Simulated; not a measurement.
# The (211) face of bcc Ta (12-atom slab): surface electronic structure, part 2 of 4

Wanted: the bands by layer, the work function or ionisation potential, and valence spectra of the (211) face of bcc Ta (12-atom slab).

DFT, PBEsol, plane-wave PAW, default files, scalar-relativistic (the session's first sound run).

So far, work function, upper face (eV): step 3 (relaxing the atoms) 4.03.

### 4. Layer-resolved bands, DOS and potential

This is the main run. States are solved along the surface zone's path and weighed by where they lie along the normal, since photoemission sees the top layers.

File input.yaml:

```yaml
crystal:
  lattice:
    - [5.4766761838, 0.0, 0.0]
    - [-6.970315143, 2.4391022067, 0.0]
    - [0.0, 0.0, 28.8309092157]
  atoms:
    - { symbol: Ta, position: [0.1349789834, 0.1349789834, 0.7477548009] }
    - { symbol: Ta, position: [0.7325137832, 0.2325137832, 0.7086679508] }
    - { symbol: Ta, position: [0.4224802795, 0.4224802795, 0.6615799423] }
    - { symbol: Ta, position: [0.0852048824, 0.5852048824, 0.615452082] }
    - { symbol: Ta, position: [0.75, 0.75, 0.570146824] }
    - { symbol: Ta, position: [0.416666667, 0.916666667, 0.523382275] }
    - { symbol: Ta, position: [0.083333333, 0.083333333, 0.476617725] }
    - { symbol: Ta, position: [0.75, 0.25, 0.429853176] }
    - { symbol: Ta, position: [0.4147951176, 0.4147951176, 0.384547918] }
    - { symbol: Ta, position: [0.0775197205, 0.5775197205, 0.3384200577] }
    - { symbol: Ta, position: [0.7674862168, 0.7674862168, 0.2913320492] }
    - { symbol: Ta, position: [0.3650210166, 0.8650210166, 0.2522451991] }
kpoints:
  mp_grid: { grid: [20, 20, 1] }
scf:
  occupations: { method: fermi_dirac, width: 0.05 }
  n_extra_bands: 13
hamiltonian:
  xc: pbesol
  pseudopotentials: { kind: paw }
output:
  forces: true
  write_potential: true
  volumetric_format: []
  dos:
    projected: true
    de: 0.05
    e_range: [-30, 12]
    method: { smearing: { sigma: 0.15, scheme: gaussian } }
  eigenstates:
    kpoints:
      - [0.5, 0.0, 0.0]
      - [0.45, 0.0, 0.0]
      - [0.4, 0.0, 0.0]
      - [0.35, 0.0, 0.0]
      - [0.3, 0.0, 0.0]
      - [0.25, 0.0, 0.0]
      # [... 28 more points ...]
      - [0.25, -0.25, 0.0]
      - [0.375, -0.375, 0.0]
    e_range: [-8.0, 4.0]
    unfold:
      supercell_matrix: [[1, 0, 0], [0, 1, 0], [0, 0, 1]]
      layers:
        axis: 3
        edges: [0.113505, 0.314876, 0.437368, 0.562632, 0.685123, 0.886494]
```

Run with:

```
> dft run input.yaml --threads 4 --pin off --max-ram 14336MiB --backend cpu --events-out ev --progress --plain --runs-dir out
```

Numbers of over 12 decimals in the logs are rounded to 6 here.

Output:

```text
[...]
Crystal: 12 atoms, lattice volume = 385.128 Å³
Basis set: ecut = 420 eV, 7543 PW (Γ), FFT grids on a1+a2, −2a1−a2, a3, exchange–correlation on 40×64×400 points (8 copies of the dense FFT grid, shifted against one another)
Bands: 91, of which v1, the nominal top of the filled ones, is band 78 counted from 1 (77 counted from 0)
Symmetry: 4 space group operations
[...]
k-points: 121 of 400
[...]
SCF iter   1: F=—  HF=-117673.481611 eV  |F-HF|=—  |Δ(HF+E_count)|=         —  Δρ=1.21e-2  dr2=2.89e1  ethr=1.77e-3  ⟨swp⟩=9.4  Hψ=52340  notcnv=0  defer=71
[...]
SCF iter   8: F=-117673.106055 eV  HF=-117673.106055 eV  |F-HF|=1.95e-8  |Δ(HF+E_count)|=   1.91e-7  Δρ=2.66e-6  dr2=8.81e-8  ethr=6.41e-11  ⟨swp⟩=26.3  Hψ=105156  notcnv=0
SCF 1 converged in 8 iterations: F = -117673.106055 eV  dr2 = 8.81e-8
[...]
SCF converged after 8 iterations
Free energy (F): -117673.106055 eV
[...]
Internal energy: -117672.967234 eV  (E = F + TS)
E sigma→0 (E₀):  -117673.036645 eV
Entropy (-TS):   -0.138820 eV (-11.568 meV/atom)
Fermi energy:    8.713089 eV
[...]
--- Forces (eV/Å), atoms counted from 1 ---
  atom   1  Ta    -0.00412267     0.00673230    -0.01205872
  atom   2  Ta     0.00359752    -0.00587472     0.01242430
  atom   3  Ta    -0.00136297     0.00222572     0.00284460
  atom   4  Ta    -0.00212770     0.00347452     0.00364262
  atom   5  Ta     0.01621427    -0.02647780    -0.18870568
  atom   6  Ta     0.00953881    -0.01557681     0.01390369
  atom   7  Ta    -0.00953881     0.01557681    -0.01390369
  atom   8  Ta    -0.01621427     0.02647780     0.18870568
  atom   9  Ta     0.00212770    -0.00347452    -0.00364262
  atom  10  Ta     0.00136297    -0.00222572    -0.00284460
  atom  11  Ta    -0.00359752     0.00587472    -0.01242430
  atom  12  Ta     0.00412267    -0.00673230     0.01205872
  max |Σ_I F_I| component: 4.34e-18 eV/Å
--- Band table (eV; the first three rows and the last of 121) ---
  k-point 0: bands = [... 74 lower, 8.4252, 8.6474, 8.7310, 8.8929, 8.9940, 9.0405, 9.2268, 9.3953, ... 9 higher]
  k-point 1: bands = [... 74 lower, 8.4821, 8.6269, 8.7214, 8.9077, 8.9601, 9.0558, 9.2370, 9.3417, ... 9 higher]
  k-point 2: bands = [... 74 lower, 8.5314, 8.5846, 8.7581, 8.8333, 8.8882, 9.0311, 9.1445, 9.1873, ... 9 higher]
  k-point 120: bands = [... 74 lower, 8.3087, 8.3087, 8.3648, 8.3648, 8.5996, 8.5996, 9.0040, 9.0040, ... 9 higher]
```

Run time: 99 s. Hardware: 4 threads of Arm Neoverse V2, shared host; peak memory 2.8 GiB.

Numbers from this step:

- free energy: -117673.1061 eV
- energy at zero smearing: -117673.0366 eV
- smearing term TS: 0.1388 eV
- Fermi energy: 8.713 eV
- share of occupied states in no projected shell: 0.016 of the occupied states in the window
- DOS at the Fermi level: 16.84 states/eV/cell
- work function, upper face: 4.037 eV
- work function, lower face: 4.037 eV

A(k,E), total over k along the path and E. Zero: Fermi level.

Ten even steps from '_' (0.0 eV⁻¹) to '@' (12.7 eV⁻¹), each cell a mean:
```
____::::::--::--::----::----..------..::----::::----..::::::
......::::::::....::--::::..::..--..____..::----::::..::::..
::--..::--::--====--::::--::::----::::------::::--====--::::
::::--======++####++----==--::==::..--::::==++--==**##**==::
..::==****####****%%####++++##%%**==::::++++++##%%##**%%%%++
--==**##**@@@@##**##@@++--##@@@@@@**--++====**%%@@##******@@
::==**++@@##****##****++==**##****%%**==++++********##++**%%
**##**##%%##++**##**++****++##******%%##**######++**######**
@@**++**++==++====++++****++====++****++++****++++==========
==--::==__________::==--==::__..--====--::==++::..__________
==--++==::..::::----==****::__..======::::++==------::..____
******==++==--------==++++::__====++==****++==++--------..__
++**==--====--::::::..--::....--::..==####----==--::::--::__
==--::::----::::::....::----++--....::====----..::::::--==--
....::::--....::::..__::::++++......--____..........::::==##
______..__..________....__::--____..__________....______::--
__________............____::........______________........--
____________..______..____........______________..______....
______________..__..________......________________..__....__
____________..____..________________________________..__..__
____________......________________________________......____
______________....________________________________......____
```
Columns: k along the path (Å⁻¹) from 0 to 6.68 (not evenly spaced); rows upwards: E (eV) from -7.7 to 2.03.

A(k,E), top over k along the path and E. Zero: Fermi level.

Values in eV⁻¹, 12 rows by 16 columns, each cell a mean:
```
0.27 0.71 0.58 0.95 0.83 1.01 1.02 0.88 1.00 0.60 0.45 0.90 0.76 0.98 0.78 0.82
1.08 0.95 0.88 1.24 1.21 0.86 1.02 0.56 0.96 0.59 1.10 1.20 0.86 1.19 1.35 0.67
0.54 1.46 2.23 1.98 1.85 2.00 1.38 1.55 2.00 1.08 0.75 1.32 2.19 1.99 1.73 1.61
0.69 1.24 1.53 1.33 1.42 1.42 1.07 1.64 1.53 1.58 0.92 1.15 1.45 1.33 1.32 1.65
2.05 1.57 1.41 1.17 1.03 1.30 1.31 1.21 1.24 1.53 1.71 1.46 1.37 1.13 1.10 1.25
0.98 0.90 0.62 0.35 0.36 1.00 1.03 0.28 0.62 1.13 0.79 0.88 0.85 0.46 0.21 0.09
1.10 0.97 0.93 0.86 0.71 0.58 0.97 0.25 0.73 0.67 1.21 1.04 0.79 0.73 0.72 0.21
0.62 0.48 0.59 0.46 0.47 0.30 0.50 1.08 0.42 0.38 0.57 0.49 0.40 0.42 0.56 1.06
0.05 0.09 0.17 0.29 0.18 0.28 0.07 0.69 0.33 0.28 0.05 0.04 0.22 0.22 0.24 0.71
0.02 0.02 0.05 0.26 0.24 0.19 0.02 0.21 0.28 0.10 0.02 0.01 0.10 0.26 0.28 0.30
0.01 0.01 0.01 0.19 0.28 0.12 0.01 0.03 0.09 0.02 0.01 0.01 0.02 0.24 0.27 0.09
0.01 0.01 0.01 0.09 0.24 0.02 0.01 0.01 0.01 0.01 0.01 0.01 0.01 0.16 0.20 0.02
```
Columns: k along the path (Å⁻¹) from 0 to 6.68 (not evenly spaced); rows upwards: E (eV) from -7.7 to 2.03.

A(k,E), middle over k along the path and E. Zero: Fermi level.

Values in eV⁻¹, 12 rows by 16 columns, each cell a mean:
```
0.24 0.52 0.82 0.46 0.28 0.68 0.61 0.30 0.64 0.50 0.46 0.76 0.84 0.37 0.29 0.26
0.55 0.44 0.81 0.87 1.59 0.54 0.73 0.71 0.55 0.55 0.46 0.70 0.65 1.15 1.32 0.65
0.70 1.59 1.41 2.16 1.58 2.08 1.53 1.61 2.26 1.08 1.28 1.43 1.80 1.94 2.05 1.89
1.31 1.81 2.56 2.07 1.98 1.81 1.43 2.35 1.99 2.11 1.57 1.50 1.87 2.01 1.66 2.26
2.05 1.53 1.60 1.37 1.56 1.66 1.90 1.28 1.53 1.55 1.55 2.05 1.90 1.47 1.56 1.25
0.96 1.36 0.37 0.47 0.71 1.14 1.46 0.29 0.61 1.37 0.77 1.23 0.77 0.68 0.40 0.09
1.99 1.42 1.52 0.89 0.70 1.02 1.28 0.29 1.03 1.23 2.10 1.44 1.34 0.77 0.80 0.23
1.14 0.75 0.98 0.81 0.64 0.38 0.75 1.36 0.65 0.44 1.05 0.88 0.65 0.66 0.74 1.29
0.09 0.31 0.31 0.30 0.19 0.31 0.21 0.86 0.38 0.47 0.11 0.10 0.37 0.20 0.30 0.89
0.02 0.03 0.13 0.27 0.19 0.34 0.02 0.50 0.28 0.25 0.02 0.02 0.16 0.27 0.24 0.54
0.01 0.01 0.03 0.28 0.35 0.21 0.01 0.08 0.35 0.04 0.01 0.01 0.07 0.29 0.30 0.21
0.01 0.01 0.01 0.25 0.34 0.05 0.01 0.01 0.02 0.01 0.01 0.01 0.01 0.32 0.34 0.07
```
Columns: k along the path (Å⁻¹) from 0 to 6.68 (not evenly spaced); rows upwards: E (eV) from -7.7 to 2.03.

Peaks of A(k,E) at the labelled points: for each region the eleven nearest the zero at most, each over 6 % of that point's highest, and the highest may be left out; weight and spread sum the levels within three half widths or 0.3 eV, so near peaks share levels. Peaks of the spectral function, the first 40 of 155 rows:

| point | weight on | E (eV) | A (1/eV) | weight near the peak | rms spread of levels (eV) |
| --- | --- | --- | --- | --- | --- |
| (½,0) | total | -2.1 | 6.998 | 3 | 0.167 |
| (½,0) | total | -2.02 | 7.276 | 3 | 0.134 |
| (½,0) | total | -1.54 | 25.86 | 10 | 0.117 |
| (½,0) | total | -0.84 | 5.132 | 2 | 0.132 |
| (½,0) | total | -0.58 | 5.061 | 2 | 0.132 |
| (½,0) | total | -0.2 | 8.325 | 2 | 0.01 |
| (½,0) | total | 0.56 | 5.074 | 2 | 0.089 |
| (½,0) | total | 0.72 | 5.292 | 3 | 0.174 |
| (½,0) | total | 0.96 | 4.781 | 2 | 0.123 |
| (½,0) | total | 1.36 | 4.415 | 1 | 0 |
| (½,0) | top | -2.1 | 2.136 | 0.883 | 0.148 |
| (½,0) | top | -2.02 | 2.196 | 0.828 | 0.111 |
| (½,0) | top | -1.58 | 4.994 | 1.792 | 0.118 |
| (½,0) | top | -1.32 | 1.594 | 1.66 | 0.101 |
| (½,0) | top | -0.84 | 0.683 | 0.228 | 0.131 |
| (½,0) | top | -0.58 | 0.594 | 0.228 | 0.131 |
| (½,0) | top | -0.2 | 1.486 | 0.357 | 0.01 |
| (½,0) | top | 0.56 | 1.519 | 0.539 | 0.088 |
| (½,0) | top | 0.72 | 1.274 | 0.913 | 0.185 |
| (½,0) | top | 0.98 | 1.66 | 0.592 | 0.118 |
| (½,0) | top | 1.36 | 0.779 | 0.165 | 0 |
| (½,0) | middle | -2.4 | 1.088 | 0.65 | 0.161 |
| (½,0) | middle | -2 | 1.017 | 0.424 | 0.126 |
| (½,0) | middle | -1.78 | 1.6 | 1.146 | 0.169 |
| (½,0) | middle | -1.5 | 6.152 | 2.116 | 0.115 |
| (½,0) | middle | -0.84 | 1.587 | 0.67 | 0.132 |
| (½,0) | middle | -0.58 | 1.628 | 0.67 | 0.132 |
| (½,0) | middle | -0.2 | 1.708 | 0.406 | 0.01 |
| (½,0) | middle | 0.56 | 0.896 | 0.346 | 0.089 |
| (½,0) | middle | 0.72 | 0.858 | 0.385 | 0.132 |
| (½,0) | middle | 1.36 | 1.117 | 0.267 | 0 |
| Γ | total | -1.44 | 14.57 | 6 | 0.085 |
| Γ | total | -0.78 | 11.97 | 7 | 0.175 |
| Γ | total | -0.6 | 8.89 | 5 | 0.133 |
| Γ | total | -0.3 | 10.23 | 4 | 0.157 |
| Γ | total | 0 | 8.662 | 6 | 0.216 |
| Γ | total | 0.3 | 10.52 | 5 | 0.164 |
| Γ | total | 0.52 | 8.023 | 6 | 0.173 |
| Γ | total | 0.68 | 13.73 | 5 | 0.149 |
| Γ | total | 1 | 8.47 | 2 | 0.026 |

The DOS has structure finer than the step of the table below, so its rows give means over 0.5 eV, whole bins alone (the curve runs from -9.62 to 1.77 eV). Peaks (eV: height): total -2.92: 12.2, -1.43: 22.4, -0.33: 19.1; Ta 5d -2.92: 10.3, -1.43: 21.5; Ta 6s -4.33: 2.88, -0.23: 1.61; Ta 6p* -2.92: 0.273, 0.28: 1.03, 0.97: 1.04.

* holds the states left over by the projection beside any projected weight of its own. DOS against E, zero at the Fermi level; means over each step; values in states/eV/cell:

| E (eV) | total | Ta 5d | Ta 6s | Ta 6p* |
| --- | --- | --- | --- | --- |
| -8.5 | 0 | 0 | 0 | 0 |
| -8.0 | 0.0488 | 6.3e-5 | 0.0484 | 3.1e-4 |
| -7.5 | 0.392 | 0.00187 | 0.386 | 0.00472 |
| -7.0 | 0.733 | 0.0110 | 0.707 | 0.0149 |
| -6.5 | 1.01 | 0.0380 | 0.942 | 0.0278 |
| -6.0 | 1.35 | 0.0952 | 1.21 | 0.0434 |
| -5.5 | 1.80 | 0.236 | 1.51 | 0.0627 |
| -5.0 | 2.41 | 0.533 | 1.79 | 0.0829 |
| -4.5 | 4.75 | 2.20 | 2.43 | 0.120 |
| -4.0 | 7.60 | 4.79 | 2.65 | 0.156 |
| -3.5 | 9.57 | 7.15 | 2.22 | 0.196 |
| -3.0 | 11.5 | 9.58 | 1.67 | 0.252 |
| -2.5 | 7.79 | 6.74 | 0.871 | 0.181 |
| -2.0 | 7.86 | 7.15 | 0.505 | 0.202 |
| -1.5 | 19.7 | 18.8 | 0.452 | 0.490 |
| -1.0 | 16.4 | 15.2 | 0.654 | 0.551 |
| -0.5 | 17.8 | 15.7 | 1.26 | 0.866 |
| 0.0 | 16.6 | 14.2 | 1.41 | 1.02 |
| 0.5 | 10.4 | 8.46 | 0.946 | 0.985 |
| 1.0 | 6.99 | 5.39 | 0.680 | 0.912 |
| 1.5 | 5.74 | 4.74 | 0.367 | 0.630 |

Sums over each group's atoms; a table of it gives point samples, which can step over narrow peaks. Table of DOS of the group by E, zero at the Fermi level; 7 of 10 lines; values in states/eV:

| E (eV) | other layers: Ta 5d | middle: Ta 5d | other layers: Ta 6s | layer 1: Ta 5d | layer 2: Ta 5d | layer 3: Ta 5d | middle: Ta 6s |
| --- | --- | --- | --- | --- | --- | --- | --- |
| -9 | 0 | 0 | 0 | 0 | 0 | 0 | 0 |
| -8 | 0 | 0 | 0.0105 | 2.2e-6 | 4.1e-6 | 0 | 0.00472 |
| -7 | 0.00598 | 0.00184 | 0.455 | 0.00101 | 0.00116 | 6.8e-4 | 0.103 |
| -6 | 0.0541 | 0.0168 | 0.665 | 0.00692 | 0.00776 | 0.00689 | 0.231 |
| -5 | 0.310 | 0.0856 | 1.06 | 0.0319 | 0.0386 | 0.0458 | 0.293 |
| -4 | 2.86 | 0.722 | 1.58 | 0.278 | 0.366 | 0.520 | 0.403 |
| -3 | 5.94 | 1.87 | 0.970 | 0.515 | 0.813 | 0.965 | 0.296 |
| -2 | 3.66 | 0.729 | 0.275 | 0.898 | 0.732 | 0.493 | 0.0269 |
| -1 | 8.58 | 2.61 | 0.367 | 1.24 | 1.16 | 1.17 | 0.0758 |
| 0 | 8.28 | 2.19 | 0.796 | 1.87 | 1.15 | 0.816 | 0.218 |
| 1 | 3.30 | 0.701 | 0.397 | 0.857 | 0.484 | 0.386 | 0.0503 |

This run's widths, added to any smearing of the DOS itself: Gaussian 0.15 eV, Lorentzian 0.05 eV plus 0.03 an eV of depth. The intensity by binding energy, zero at the Fermi level; values in % of the maximum within 13 eV:

| binding energy (eV) | 21.2 eV | 60 eV | 400 eV | 1486.7 eV | 5414.7 eV |
| --- | --- | --- | --- | --- | --- |
| -1.0 | 0.729 | 0.748 | 0.747 | 0.738 | 0.756 |
| -0.5 | 1.57 | 1.62 | 1.60 | 1.58 | 1.62 |
| 0.0 | 42.0 | 44.7 | 42.7 | 41.9 | 42.7 |
| 0.5 | 79.5 | 81.3 | 80.7 | 79.9 | 81.2 |
| 1.0 | 76.2 | 76.8 | 76.6 | 76.3 | 76.8 |
| 1.5 | 97.7 | 98.4 | 97.7 | 97.5 | 97.5 |
| 2.0 | 38.3 | 42.3 | 38.7 | 37.7 | 38.0 |
| 2.5 | 35.2 | 35.2 | 36.3 | 35.9 | 36.9 |
| 3.0 | 47.4 | 46.0 | 49.4 | 49.1 | 51.2 |
| 3.5 | 35.3 | 35.2 | 38.1 | 37.2 | 40.0 |
| 4.0 | 23.7 | 23.5 | 27.1 | 26.1 | 29.5 |
| 4.5 | 11.3 | 11.0 | 14.4 | 13.5 | 16.7 |
| 5.0 | 3.75 | 3.87 | 6.15 | 5.38 | 7.82 |
| 5.5 | 1.85 | 2.01 | 3.86 | 3.21 | 5.26 |
| 6.0 | 0.955 | 1.09 | 2.56 | 2.03 | 3.67 |
| 6.5 | 0.540 | 0.652 | 1.79 | 1.38 | 2.66 |
| 7.0 | 0.321 | 0.402 | 1.25 | 0.948 | 1.90 |
| 7.5 | 0.211 | 0.253 | 0.727 | 0.564 | 1.11 |
| 8.0 | 0.153 | 0.164 | 0.293 | 0.249 | 0.396 |
| 8.5 | 0.123 | 0.127 | 0.173 | 0.157 | 0.208 |
| 9.0 | 0.102 | 0.105 | 0.132 | 0.123 | 0.154 |
| 9.5 | 0.0868 | 0.0884 | 0.108 | 0.101 | 0.123 |

Maxima picked by a test of local sharpness, so broad peaks and shoulders can be missing; peaks within 0.45 eV of a curve's cut are left out. Valence peaks, by row:

| photon energy (eV) | binding energy (eV) | height (% of the maximum within 13 eV) | main shell | its share (%) |
| --- | --- | --- | --- | --- |
| 21.2 | 2.95 | 47.87 | Ta 5d | 99.8 |
| 21.2 | 1.45 | 100 | Ta 5d | 99.87 |
| 21.2 | 0.75 | 79 | Ta 5d | 99.77 |
| 21.2 | 0.3 | 82.69 | Ta 5d | 99.7 |
| 60 | 2.95 | 46.35 | Ta 5d | 99.34 |
| 60 | 1.45 | 100 | Ta 5d | 99.83 |
| 60 | 0.75 | 80.79 | Ta 5d | 99.66 |
| 60 | 0.3 | 85.12 | Ta 5d | 99.55 |
| 400 | 2.95 | 49.82 | Ta 5d | 95.22 |
| 400 | 1.45 | 100 | Ta 5d | 99.08 |
| 400 | 0.75 | 79.8 | Ta 5d | 97.92 |
| 400 | 0.3 | 84.23 | Ta 5d | 97.02 |
| 1487 | 2.95 | 49.53 | Ta 5d | 96.75 |
| 1487 | 1.45 | 100 | Ta 5d | 99.36 |
| 1487 | 0.75 | 79.19 | Ta 5d | 98.55 |
| 1487 | 0.3 | 83.28 | Ta 5d | 97.88 |
| 5415 | 2.95 | 51.54 | Ta 5d | 92.35 |
| 5415 | 1.45 | 100 | Ta 5d | 98.5 |
| 5415 | 0.3 | 84.94 | Ta 5d | 95 |

The planar mean, electrostatic potential oscillates, so the rows of the table below give means over windows of 1.3 Å about each position, cut where the curve ends. Its maxima inside the range that stand out by 2 % of the span (Å: eV): 9.1: -8.79, 10.4: -9.16, 11.7: -9.47, 13.1: -8.87, 14.4: -8.85, 15.7: -8.87, 17.2: -9.47, 18.5: -9.16, 19.7: -8.79. Its minima: 7.5: -12.4, 9.8: -11.1, 11.1: -11.3, 12.4: -11.2, 13.7: -11.0, 15.1: -11.0, 16.4: -11.2, 17.7: -11.3, 19.0: -11.1, 21.3: -12.4.

From the Fermi level. The planar mean, electrostatic potential by z; means over each step:

z (Å), planar mean, electrostatic potential (eV) and a bar from the least value:
```
     0.65        4.0 ##############################
     1.95        4.0 ##############################
     3.25        4.0 ##############################
     4.55        3.9 ##############################
     5.85        2.1 ##########################
     7.15       -9.3 ####
     8.45      -11.1 
     9.75      -10.1 ##
    11.05      -10.3 ##
    12.35      -10.2 ##
    13.65      -10.0 ##
    14.95      -10.0 ##
    16.25      -10.1 ##
    17.55      -10.3 ##
    18.85      -10.1 ##
    20.15      -10.5 #
    21.45      -10.8 #
    22.75        0.8 ########################
    24.05        3.9 ##############################
    25.35        4.0 ##############################
    26.65        4.0 ##############################
    27.95        4.0 ##############################
```

Shapes are the site's partial DOS without matrix elements, which overweights lines from ligand s bands. The intensity, Ta L-beta5 by emission energy less the core level's binding energy, zero at the Fermi level; read off at these points:

| emission energy less the core level's binding energy (eV) | intensity, Ta L-beta5 (% of the unpolarised maximum) |
| --- | --- |
| -9.62 | 11.6 |
| -9.32 | 12.5 |
| -9.03 | 13.5 |
| -8.72 | 14.6 |
| -8.43 | 15.9 |
| -8.12 | 17.4 |
| -7.83 | 19.0 |
| -7.53 | 20.9 |
| -7.22 | 23.0 |
| -6.92 | 25.3 |
| -6.62 | 28.1 |
| -6.33 | 31.1 |
| -6.03 | 34.6 |
| -5.72 | 38.5 |
| -5.42 | 42.8 |
| -5.12 | 47.5 |
| -4.83 | 52.7 |
| -4.53 | 58.1 |
| -4.22 | 63.7 |
| -4.03 | 67.5 |
| -3.73 | 73.2 |
| -3.42 | 78.7 |
| -3.12 | 83.9 |
| -2.83 | 88.6 |
| -2.52 | 92.8 |
| -2.23 | 96.2 |
| -1.93 | 98.6 |
| -1.62 | 99.9 |
| -1.52 | 100.0 |
| -1.32 | 99.8 |
| -1.02 | 98.1 |
| -0.72 | 95.0 |
| -0.42 | 90.4 |
| -0.12 | 84.7 |
| -0.03 | 82.6 |
| 0.17 | 78.2 |
| 0.47 | 71.4 |
| 0.78 | 64.4 |
| 1.07 | 57.8 |
| 1.38 | 51.6 |

Window up to 1.8 eV. Shell moments, by row:

| element | shell | occupied states an atom | centre of occupied part (eV) | rms width of occupied part (eV) | centre up to the window's top (eV) | rms width up to the window's top (eV) |
| --- | --- | --- | --- | --- | --- | --- |
| Ta | 6s | 0.8364 | -3.902 | 1.87 | -3.361 | 2.302 |
| Ta | 6p* | 0.1565 | -1.739 | 1.603 | -0.5746 | 1.772 |
| Ta | 5d | 4.003 | -1.772 | 1.245 | -1.243 | 1.525 |

(Part 2 of 4 ends here.)

[Logs are printed without paths, hosts, clocks, repeated set-up lines and the standing remarks that a program may print on its own settings, such as how far it seeks lower states.]

[Hosts, paths, dates, database ids (printed as entryN), source tags and the programs' standing remarks are cut or masked in the printed files.]

[Maps of the electrostatic potential energy from the program leave out the sawtooth potential of an applied field or a dipole correction, so their vacuum need not be flat; work functions include it.]
